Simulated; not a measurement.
**AlN (F-43m): V_N-V_Al, q = −2**

One charge state (−2) of a complex in AlN (F-43m), run in a cell of 54 host atoms with 1 N and 1 Al taken out.

Calculated with an electronic-structure code; plane-wave PAW DFT, r2SCAN; relaxation and single points of a defect supercell at fixed charge in a uniform background.

### Step 1. Starting point

The cell holds 52 atoms: 26 Al and 26 N. Cell: a = 9.270 Å, b = 9.270 Å, c = 9.270 Å, α = 60.0°, β = 60.0°, γ = 60.0°. It derives from AlN (space group F-43m). Nearest the centre at fractional (0.375, 0.375, 0.542): N12 at 2.38 Å, N24 at 2.38 Å, Al31 at 2.38 Å, Al43 at 2.38 Å, Al27 at 2.38 Å, N28 at 2.38 Å, N10 at 3.23 Å, N16 at 3.23 Å. The cell carries charge −2.

Structure file:

```xyz
52
Lattice="0.0000 6.5546 6.5546 6.5546 0.0000 6.5546 6.5546 6.5546 0.0000" Properties=species:S:1:pos:R:3 pbc="T T T"
Al    0.0000    0.0000    0.0000
N     1.0924    1.0924    1.0924
Al    2.1849    2.1849    0.0000
N     3.2773    3.2773    1.0924
Al    4.3698    4.3698    0.0000
N     5.4622    5.4622    1.0924
Al    2.1849    0.0000    2.1849
N     3.2773    1.0924    3.2773
Al    4.3698    2.1849    2.1849
N     5.4622    3.2773    3.2773
Al    6.5546    4.3698    2.1849
N     7.6471    5.4622    3.2773
Al    4.3698    0.0000    4.3698
N     5.4622    1.0924    5.4622
Al    6.5546    2.1849    4.3698
N     7.6471    3.2773    5.4622
Al    8.7395    4.3698    4.3698
N     9.8320    5.4622    5.4622
Al    0.0000    2.1849    2.1849
N     1.0924    3.2773    3.2773
Al    2.1849    4.3698    2.1849
N     3.2773    5.4622    3.2773
Al    4.3698    6.5546    2.1849
N     5.4622    7.6471    3.2773
Al    2.1849    2.1849    4.3698
N     3.2773    3.2773    5.4622
Al    4.3698    4.3698    4.3698
N     7.6471    7.6471    5.4622
Al    4.3698    2.1849    6.5546
N     5.4622    3.2773    7.6471
Al    6.5546    4.3698    6.5546
N     7.6471    5.4622    7.6471
Al    8.7395    6.5546    6.5546
N     9.8320    7.6471    7.6471
Al    0.0000    4.3698    4.3698
N     1.0924    5.4622    5.4622
Al    2.1849    6.5546    4.3698
N     3.2773    7.6471    5.4622
Al    4.3698    8.7395    4.3698
N     5.4622    9.8320    5.4622
Al    2.1849    4.3698    6.5546
N     3.2773    5.4622    7.6471
Al    4.3698    6.5546    6.5546
N     5.4622    7.6471    7.6471
Al    6.5546    8.7395    6.5546
N     7.6471    9.8320    7.6471
Al    4.3698    4.3698    8.7395
N     5.4622    5.4622    9.8320
Al    6.5546    6.5546    8.7395
N     7.6471    7.6471    9.8320
Al    8.7395    8.7395    8.7395
N     9.8320    9.8320    9.8320
```

The host's dielectric constants go in as inputs: 4.64 for the electrons alone, 8.52 with the ions, computed on the host (DFPT, PBEsol, on the r2SCAN cell), and a cell off the functional's own equilibrium shifts the ionic part.

The cell's shortest repeat is 9.3 Å.

### Step 2. Relaxation, r2SCAN

Each atom starts 0.05 Å or so off its site in a random direction: a symmetric start keeps its symmetry, and would miss off-centre moves and Jahn–Teller distortions. Forces are taken at one point at (¼, ¼, ¼). The cell holds 2 electrons more than the neutral one, with a uniform background that keeps it neutral on the whole.

File qm2.relax/input.yaml:

```yaml
crystal:
  lattice:
    - [0.0, 6.55463774, 6.55463774]
    - [6.55463774, 0.0, 6.55463774]
    - [6.55463774, 6.55463774, 0.0]
  atoms:
    - { symbol: Al, position: [0.0, 0.0, 0.0] }
    - { symbol: "N", position: [0.08333333, 0.08333333, 0.08333333] }
    - { symbol: Al, position: [0.0, 0.0, 0.33333333] }
    - { symbol: "N", position: [0.08333333, 0.08333333, 0.41666667] }
    - { symbol: Al, position: [0.0, 0.0, 0.66666667] }
    - { symbol: "N", position: [0.08333333, 0.08333333, 0.75] }
    - { symbol: Al, position: [0.0, 0.33333333, 0.0] }
    - { symbol: "N", position: [0.08333333, 0.41666667, 0.08333333] }
    - { symbol: Al, position: [0.0, 0.33333333, 0.33333333] }
    - { symbol: "N", position: [0.08333333, 0.41666667, 0.41666667] }
    - { symbol: Al, position: [0.0, 0.33333333, 0.66666667] }
    - { symbol: "N", position: [0.08333333, 0.41666667, 0.75] }
    - { symbol: Al, position: [0.0, 0.66666667, 0.0] }
    - { symbol: "N", position: [0.08333333, 0.75, 0.08333333] }
    - { symbol: Al, position: [0.0, 0.66666667, 0.33333333] }
    - { symbol: "N", position: [0.08333333, 0.75, 0.41666667] }
    - { symbol: Al, position: [0.0, 0.66666667, 0.66666667] }
    - { symbol: "N", position: [0.08333333, 0.75, 0.75] }
    - { symbol: Al, position: [0.33333333, 0.0, 0.0] }
    - { symbol: "N", position: [0.41666667, 0.08333333, 0.08333333] }
    - { symbol: Al, position: [0.33333333, 0.0, 0.33333333] }
    - { symbol: "N", position: [0.41666667, 0.08333333, 0.41666667] }
    - { symbol: Al, position: [0.33333333, 0.0, 0.66666667] }
    - { symbol: "N", position: [0.41666667, 0.08333333, 0.75] }
    - { symbol: Al, position: [0.33333333, 0.33333333, 0.0] }
    - { symbol: "N", position: [0.41666667, 0.41666667, 0.08333333] }
    - { symbol: Al, position: [0.33333333, 0.33333333, 0.33333333] }
    - { symbol: "N", position: [0.41666667, 0.41666667, 0.75] }
    - { symbol: Al, position: [0.33333333, 0.66666667, 0.0] }
    - { symbol: "N", position: [0.41666667, 0.75, 0.08333333] }
    - { symbol: Al, position: [0.33333333, 0.66666667, 0.33333333] }
    - { symbol: "N", position: [0.41666667, 0.75, 0.41666667] }
    - { symbol: Al, position: [0.33333333, 0.66666667, 0.66666667] }
    - { symbol: "N", position: [0.41666667, 0.75, 0.75] }
    - { symbol: Al, position: [0.66666667, 0.0, 0.0] }
    - { symbol: "N", position: [0.75, 0.08333333, 0.08333333] }
    - { symbol: Al, position: [0.66666667, 0.0, 0.33333333] }
    - { symbol: "N", position: [0.75, 0.08333333, 0.41666667] }
    - { symbol: Al, position: [0.66666667, 0.0, 0.66666667] }
    - { symbol: "N", position: [0.75, 0.08333333, 0.75] }
    - { symbol: Al, position: [0.66666667, 0.33333333, 0.0] }
    - { symbol: "N", position: [0.75, 0.41666667, 0.08333333] }
    - { symbol: Al, position: [0.66666667, 0.33333333, 0.33333333] }
    - { symbol: "N", position: [0.75, 0.41666667, 0.41666667] }
    - { symbol: Al, position: [0.66666667, 0.33333333, 0.66666667] }
    - { symbol: "N", position: [0.75, 0.41666667, 0.75] }
    - { symbol: Al, position: [0.66666667, 0.66666667, 0.0] }
    - { symbol: "N", position: [0.75, 0.75, 0.08333333] }
    - { symbol: Al, position: [0.66666667, 0.66666667, 0.33333333] }
    - { symbol: "N", position: [0.75, 0.75, 0.41666667] }
    - { symbol: Al, position: [0.66666667, 0.66666667, 0.66666667] }
    - { symbol: "N", position: [0.75, 0.75, 0.75] }
  host:
    repeats: [3, 3, 3]
    atoms:
      - { symbol: Al, position: [0.0, 0.0, 0.0] }
      - { symbol: "N", position: [0.25, 0.25, 0.25] }
total_charge: -2
basis:
  ecutwfc: 500
  xc_grid: 2
hamiltonian:
  xc: r2scan
kpoints:
  mp_grid: { grid: [1, 1, 1], shift: [0.25, 0.25, 0.25] }
scf:
  occupations: { method: fixed }
  max_iter: 60
output:
  forces: true
  charged_corrections:
    epsilon: 4.64
    static_epsilon: 8.52
    defect_position: [0.375, 0.375, 0.541667]
relax:
  f_tol: 0.02
  max_steps: 80
  random_displacement: { amplitude: 0.05, seed: 3561 }
checkpoint:
  write: "../qm2.relax.run"
  compress: false
  write_wavefunctions: true
  write_every: 100000
```

On the command line:

```console
$ dft run input.yaml --threads 4 --pin off --max-ram 7536MiB --backend cpu --events-out ev --progress --plain --runs-dir out
```

Numbers of over 12 decimals in the logs are rounded to 6 here.

Log:

```text
[... repeated set-up lines and file paths are left out, and long positions are rounded to six places ...]
Engine: dft, aarch64-unknown-linux-gnu
Pseudopotentials: kind: paw
Pseudopotential: Al, paw, valence charge 3, recommended cutoff 500 eV (meta_gga), Al.paw
Pseudopotential: N, paw, valence charge 5, recommended cutoff 500 eV (meta_gga), N.paw
Functional definition: r2SCAN
  parameter k0 = 0.174
  parameter k1 = 0.065
  parameter a1 = 4.9479
  exchange = r2scan_x(k0 = k0, k1 = k1, a1 = a1)
  correlation = r2scan_c
Crystal: 52 atoms, lattice volume = 563.217 Å³
Basis set: ecut = 500 eV, 14331 PW (Γ), exchange–correlation on 144×144×144 points (8 copies of the dense FFT grid, shifted against one another)
Bands: 157, of which v1, the nominal top of the filled ones, is band 105 counted from 1 (104 counted from 0)
Symmetry: 1 space group operations
k-points: 1
Non-local potential: Al, projectors of the file, l = 0: 2, l = 1: 2, l = 2: 1
Non-local potential: N, projectors of the file, l = 0: 2, l = 1: 2, l = 2: 1
PAW form: soft (Blöchl's): semilocal exchange-correlation on the pseudo side does not see the compensation charge
PAW frozen core: Al, regenerated for the run's functional (the file was generated under x = pbe(κ = 0.804, μ = 0.219515), c = pbe(β = 0.066725))
PAW frozen core: N, regenerated for the run's functional (the file was generated under x = pbe(κ = 0.804, μ = 0.219515), c = pbe(β = 0.066725))
PAW one-centre angular grid: Al, 302 points (default); XC on 160 Gauss nodes
PAW one-centre angular grid: N, 302 points (default); XC on 160 Gauss nodes
Initial density: superposition of atomic densities (neutral atoms scaled as one to the charged cell's electrons: chi_scale 0, normalization atom), corrected by the library's trained network
Initial wavefunctions: pseudopotential atomic-orbital guess
Functional: x = r2scan, c = r2scan; τ floored in thin density (d = 2e-4 eV/Å³)
SCF iter   1: F=—  HF=-24109.924719 eV  |F-HF|=—  |Δ(HF+E_count)|=         —  Δρ=1.47e-2  dr2=2.40e0  dr2_τ=3.79e0  ethr=1.77e-3  ⟨swp⟩=5.0  Hψ=544  notcnv=0  defer=49
preconditioner: auto → Resta (q_TF=auto, 2.315 Å⁻¹)  ε∞=3.7  [insulator: Δε(μ)=2.888 eV  Ē_g=13.863 eV  n_scr=112 (ndim 8)  ℏωp=22.7 eV  f_vac=0.000  ε∞_Penn≈3.7]
SCF iter   2: F=—  HF=-24111.408587 eV  |F-HF|=—  |Δ(HF+E_count)|=    1.48e0  Δρ=8.02e-3  dr2=4.65e-1  dr2_τ=4.43e-2  ethr=1.15e-3  ⟨swp⟩=2.0  Hψ=250  notcnv=0  defer=49
SCF iter   3: F=—  HF=-24111.300551 eV  |F-HF|=—  |Δ(HF+E_count)|=   1.08e-1  Δρ=3.22e-3  dr2=1.08e-1  dr2_τ=7.85e-3  ethr=2.22e-4  ⟨swp⟩=2.0  Hψ=249  notcnv=0  defer=50
SCF iter   4: F=—  HF=-24111.273484 eV  |F-HF|=—  |Δ(HF+E_count)|=   2.71e-2  Δρ=9.34e-4  dr2=5.39e-3  dr2_τ=4.02e-4  ethr=5.13e-5  ⟨swp⟩=3.0  Hψ=196  notcnv=0  defer=50
SCF iter   5: F=—  HF=-24111.273763 eV  |F-HF|=—  |Δ(HF+E_count)|=   2.79e-4  Δρ=5.25e-4  dr2=1.65e-3  dr2_τ=2.53e-4  ethr=2.57e-6  ⟨swp⟩=2.0  Hψ=249  notcnv=0  defer=50
SCF iter   6: F=—  HF=-24111.273483 eV  |F-HF|=—  |Δ(HF+E_count)|=   2.80e-4  Δρ=9.43e-5  dr2=5.22e-5  dr2_τ=5.59e-6  ethr=7.88e-7  ⟨swp⟩=2.0  Hψ=213  notcnv=0  defer=50
SCF iter   7: F=-24111.273515 eV  HF=-24111.273517 eV  |F-HF|=1.30e-6  |Δ(HF+E_count)|=   3.34e-5  Δρ=3.12e-5  dr2=6.32e-6  dr2_τ=5.20e-7  ethr=4.76e-9  ⟨swp⟩=5.0  Hψ=479  notcnv=0
SCF 1 converged in 7 iterations: F = -24111.273515 eV  dr2 = 6.32e-6
  greatest PAW one-centre occupation: 0.798 electrons in one spin orbital (limit 2), on the N atom at site 27 (counted from 0), in its partial waves of l = 0
relax step   1: F+E_penalty+E_count = -24111.27351529 eV  Δ(F+E_penalty+E_count) = +0.000e0 eV  max|allowed force component| = 2.696e0 eV/Å  Δτ_max = 0.0000 Å  (7 SCF iters, dr2 threshold 1.00e-5 eV, accepted)
[... the SCF cycles and remarks between the steps are left out from here to the last step ...]
relax step   2: F+E_penalty+E_count = -24113.19209154 eV  Δ(F+E_penalty+E_count) = -1.919e0 eV  max|allowed force component| = 1.209e0 eV/Å  Δτ_max = 0.1425 Å  (6 SCF iters, dr2 threshold 1.00e-4 eV, accepted)
relax step   3: F+E_penalty+E_count = -24113.81532908 eV  Δ(F+E_penalty+E_count) = -6.232e-1 eV  max|allowed force component| = 2.022e-1 eV/Å  Δτ_max = 0.0998 Å  (6 SCF iters, dr2 threshold 9.13e-5 eV, accepted)
relax step   4: F+E_penalty+E_count = -24113.81932648 eV  Δ(F+E_penalty+E_count) = -3.997e-3 eV  max|allowed force component| = 1.054e-1 eV/Å  Δτ_max = 0.0224 Å  (5 SCF iters, dr2 threshold 2.56e-6 eV, accepted)
relax step   5: F+E_penalty+E_count = -24113.82500314 eV  Δ(F+E_penalty+E_count) = -5.677e-3 eV  max|allowed force component| = 5.824e-2 eV/Å  Δτ_max = 0.0148 Å  (6 SCF iters, dr2 threshold 6.95e-7 eV, accepted)
relax step   6: F+E_penalty+E_count = -24113.82640717 eV  Δ(F+E_penalty+E_count) = -1.404e-3 eV  max|allowed force component| = 6.770e-3 eV/Å  Δτ_max = 0.0034 Å  (5 SCF iters, dr2 threshold 9.22e-7 eV, accepted)
iter 1 solved again at ethr=5.96e-11 eV; its pass at ethr=3.10e-3 eV (dr2=1.25e-7 eV) is discarded
SCF iter   1: F=—  HF=-24113.826407 eV  |F-HF|=—  |Δ(HF+E_count)|=         —  Δρ=4.51e-6  dr2=1.25e-7  dr2_τ=1.95e-8  ethr=5.96e-11  ⟨swp⟩=1.0  Hψ=371  notcnv=0  defer=47
SCF iter   2: F=-24113.826407 eV  HF=-24113.826407 eV  |F-HF|=2.08e-9  |Δ(HF+E_count)|=   1.52e-8  Δρ=1.52e-6  dr2=1.76e-8  dr2_τ=3.21e-9  ethr=4.76e-11  ⟨swp⟩=2.0  Hψ=459  notcnv=0
SCF 7 converged in 2 iterations: F = -24113.826407 eV  dr2 = 1.76e-8
relax step   7: F+E_penalty+E_count = -24113.82640722 eV  Δ(F+E_penalty+E_count) = -5.237e-8 eV  max|allowed force component| = 6.781e-3 eV/Å  Δτ_max = 0.0000 Å  (2 SCF iters, accepted)
NSCF: frozen V_eff on 1 k-points
the band table was solved once a step of the walk had ended and its energy, with any forces and stress, was formed, with the checks that follow a solve (958 applications of the Hamiltonian). They found nothing against the state; [...]
iter 1 solved again at ethr=8.39e-12 eV; its pass at ethr=3.10e-3 eV (dr2=1.76e-8 eV) is discarded
SCF iter   1: F=—  HF=-24113.826407 eV  |F-HF|=—  |Δ(HF+E_count)|=         —  Δρ=1.52e-6  dr2=1.76e-8  dr2_τ=3.21e-9  ethr=8.39e-12  ⟨swp⟩=1.0  Hψ=438  notcnv=0
SCF iter   2: F=-24113.826407 eV  HF=-24113.826407 eV  |F-HF|=1.51e-9  |Δ(HF+E_count)|=   2.82e-9  Δρ=9.86e-7  dr2=7.26e-9  dr2_τ=1.21e-10  ethr=8.38e-12  ⟨swp⟩=3.0  Hψ=270  notcnv=0
SCF 8 converged in 2 iterations: F = -24113.826407 eV  dr2 = 7.26e-9
NSCF: frozen V_eff on 1 k-points
the band table was solved once a step of the walk had ended and its energy, with any forces and stress, was formed, with the checks that follow a solve (639 applications of the Hamiltonian). They found nothing against the state; [...]
SCF converged after 2 iterations
Free energy (F): -24113.826407 eV
Harris-Foulkes:  -24113.826407 eV  (|F-HF|=1.51e-9)
Internal energy: -24113.826407 eV  (E = F + TS)
E sigma→0 (E₀):  -24113.826407 eV
Fermi energy:    7.875613 eV
--- Per-component energies (eV) ---
  E_band       = 232.414351
  E_kinetic    = 4198.611963
  E_local      = -6270.257301  (includes V_loc(G=0)·N_el)
  E_nonlocal   = 1416.575013
  E_hartree    = 2225.865175
  E_xc         = -2583.790590
  E_vxc        = -3117.445904  (∫ρ·V_xc dr)
  E_paw        = -15666.718209  (= ΣΔE_a)
  E_vpaw       = -614.412277  (= ΣTr[D̂ρ^β])
  E_aug_tail   = 0.000437  (compensation charges beyond the density's cutoff)
  E_vtau       = 167.612029  (kinetic-family band-sum trace: ∫τ·v_τ [+ j·A + Jᵃ·Aᵃ] dr)
  E_ewald      = -7431.781407
  E_core_change = -2.331488  (= ΣΔE_core)
  E_smearing   = -0.000000  (= −TS)
  E_closure    = -0.000000  (closes the sum)
  E_deformation_potential = -33.122371  (in the stress; not in F)
  Σ components = -24113.826407   (vs F -24113.826407, Δ=0.00e0)
--- Forces (eV/Å), atoms counted from 1 ---
  atom   1  Al    -0.00249673    -0.00189993     0.00446338
  atom   2  N     -0.00055650    -0.00016780     0.00283084
  [... 7 atoms left out ...]
  atom  10  N     -0.00197944     0.00061119     0.00191916
  atom  11  Al     0.00113528     0.00054356     0.00069119
  atom  12  N      0.00205381    -0.00000677     0.00101276
  [... 9 atoms left out ...]
  atom  22  N     -0.00093942    -0.00137570     0.00156417
  atom  23  Al    -0.00008278    -0.00055456    -0.00154364
  atom  24  N      0.00260275    -0.00181787    -0.00040293
  [... 2 atoms left out ...]
  atom  27  Al     0.00315648    -0.00147681    -0.00429308
  atom  28  N      0.00181036     0.00013912    -0.00516814
  [... 2 atoms left out ...]
  atom  31  Al     0.00402459    -0.00305017    -0.00114609
  [... 11 atoms left out ...]
  atom  43  Al     0.00025516     0.00086795     0.00064236
  [... 9 atoms left out ...]
  max |Σ_I F_I| component: 8.37e-2 eV/Å
--- Charged-cell corrections in eV (Makov–Payne, q = -2.000 e, ε = 8.520) ---
  F (periodic)     = -24113.826407  (uncorrected; the corrections below are reported, never added to it)
  E_corr1          = +1.182197  (monopole, q²α_M/2εL)
  F Makov-Payne    = -24112.644210  (F + E_corr1; no measured alignment; for a localised charge, not one spread in a band: unchecked)
  no potential alignment in this run, which stands beside a crystal: run the host's input off dft write-host-input, and read the two finished runs by dft place-levels (neither reads a slab, a wire or a sheet, whose cell leaves a vacuum)
--- Band table (eV) ---
  k-point 0: bands = ["-9.4174", "-8.6948", "-8.3460", "-8.3327", [... 149 left out ...] "17.4838", "17.4919", "17.8681", "17.9843"]
--- Relaxed structure (7 steps of the walk, 7 accepted, 0 SCFs on fresh bases) ---
  F+E_penalty+E_count = -24113.82640722 eV   max|allowed force component| = 6.781e-3 eV/Å
  atoms:
    - { symbol: Al, position: [0.001955, 0.001842, -0.002741] }
    - { symbol: N, position: [0.083886, 0.083749, 0.083657] }
    [... 7 atoms left out ...]
    - { symbol: N, position: [0.085580, 0.417204, 0.415624] }
    - { symbol: Al, position: [0.002888, 0.335535, 0.668792] }
    - { symbol: N, position: [0.063173, 0.424767, 0.755756] }
    [... 9 atoms left out ...]
    - { symbol: N, position: [0.417325, 0.085454, 0.415647] }
    - { symbol: Al, position: [0.335678, 0.002758, 0.668811] }
    - { symbol: N, position: [0.424945, 0.062976, 0.755791] }
    [... 2 atoms left out ...]
    - { symbol: Al, position: [0.336619, 0.336467, 0.334508] }
    - { symbol: N, position: [0.425229, 0.425042, 0.757629] }
    [... 2 atoms left out ...]
    - { symbol: Al, position: [0.336669, 0.660696, 0.333189] }
    [... 11 atoms left out ...]
    - { symbol: Al, position: [0.660896, 0.336509, 0.333161] }
    [... 9 atoms left out ...]
```

Elapsed: 52 s, on 4 threads of Arm Neoverse V1, shared host; peak memory 1.1 GiB; 3.3 min of CPU time.

The steps of the relaxation:

```csv
step,energy less that of the first step (eV),largest force component (eV/Å)
1,0.0000,2.6959
2,-1.9186,1.2089
3,-2.5418,0.2022
4,-2.5458,0.1054
5,-2.5515,0.0582
6,-2.5529,0.0068
7,-2.5529,0.0068
```

The atoms that moved most (Å, from the sites as typed, ahead of the random displacement, the mean shift of all atoms taken out):

```csv
atom,dx,dy,dz,length
N28,0.106,0.106,0.103,0.182
N24,-0.094,0.092,-0.088,0.158
N12,0.092,-0.094,-0.087,0.158
Al7,-0.036,-0.023,0.036,0.056
Al19,-0.023,-0.036,0.036,0.055
Al27,0.029,0.029,0.034,0.054
Al33,-0.026,0.029,-0.037,0.053
Al45,0.029,-0.025,-0.036,0.053
```

The largest force component ends at 0.0068 eV/Å, within the tolerance of 0.02 eV/Å. The energy fell by 2.55 eV, counted from the randomly displaced start.

Neighbours of the ideal centre at the end:

```csv
atom,distance (Å)
Al27,2.332
Al31,2.346
Al43,2.347
N12,2.520
N24,2.522
N28,2.553
Al11,3.192
Al23,3.192
Al17,3.195
Al39,3.197
Al33,3.200
Al45,3.200
N10,3.216
N22,3.217
N16,3.223
N38,3.224
```

(Part 1 of 2 ends here.)

[Logs are printed without paths, hosts, clocks, repeated set-up lines and the standing remarks that a program may print on its own settings, such as how far it seeks lower states.]

[Hosts, paths, dates, database ids (printed as entryN), source tags and the programs' standing remarks are cut or masked in the printed files.]

[A defect's name tells the site on which it was built; relaxed atoms can leave that site.]

[For some hosts the program warned that the k-mesh of the response run may be too coarse for force constants and the static dielectric constant; such warnings are not shown here.]
